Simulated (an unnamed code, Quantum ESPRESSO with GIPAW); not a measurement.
# B6P: working out the 11B quadrupolar coupling

A plane-wave PAW calculation (PBEsol, the unnamed code) gives this electric field gradient, in 10²¹ V/m² and Cartesian axes, at one B site of B6P (atom 3; 6 B neighbours; site symmetry m):

```
      0.5577        0.0000        0.0000
      0.0000       -0.1812        1.1162
      0.0000        1.1162       -0.3765
```

11B has spin 3/2, Q = 0.04059 barn and |γ|/2π = 13.6630 MHz/T. The cell is the R-3m form of a database entry, atoms relaxed, static and at 0 K. The PAW files were made for PBE.

**Task.** Find C_Q, η_Q and ν_Q, and the shift and width of the central transition under fast MAS at 11.7 T and 20 T.

1. The tensor is symmetric and traceless. Its eigenvalues, ordered by size, are V_xx = 0.5577, V_yy = 0.8416 and V_zz = -1.3993.

2. η_Q = (V_xx − V_yy)/V_zz = 0.203.

3. C_Q = eQV_zz/h. One unit of 10²¹ V/m² with one barn gives 24.18 MHz, so C_Q = 24.18 × 0.04059 × −1.3993 = -1.373 MHz. A spectrum shows its size, not its sign.

4. ν_Q = 3C_Q/[2I(2I−1)] = 0.687 MHz in size, and P_Q = |C_Q|√(1 + η²/3) = 1.383 MHz.

5. The resonances lie at ν0 = 159.86 and 273.26 MHz, so ν_Q/ν0 is 0.004 at most and second order holds. The centre of gravity moves by δ_Q = −(3/40)(P_Q/ν0)² F × 10⁶ ppm, with F = [I(I+1) − 3/4]/[I²(2I−1)²] = 0.3333: -1.87 ppm at 11.7 T and -0.640 ppm at 20 T.

6. Summing the second-order term over orientations gives a full width of 4.22 ppm (0.68 kHz) and 1.45 ppm (0.40 kHz). In ppm both fall as 1/B²: (11.7/20)² = 0.342. The spinning rate must pass the static width for this shape to show cleanly.

Measured cost: 1.6 s on 4 threads of Arm Neoverse V1, shared host (unnamed code, SCF and fields at the nuclei, PBEsol, B6P, 14 atoms, k-mesh 6×6×6, cutoff 420 eV).

[Banner, clock, file and message-heading lines were taken out of the pw.x and gipaw.x logs.]

[Logs are printed without paths, hosts, clocks, repeated set-up lines and the standing remarks that a program may print on its own settings, such as how far it seeks lower states.]

[Hosts, paths, dates, database ids (printed as entryN), source tags and the programs' standing remarks are cut or masked in the printed files.]

[This study's Quantum ESPRESSO runs used a patched development version (8.0dev).]
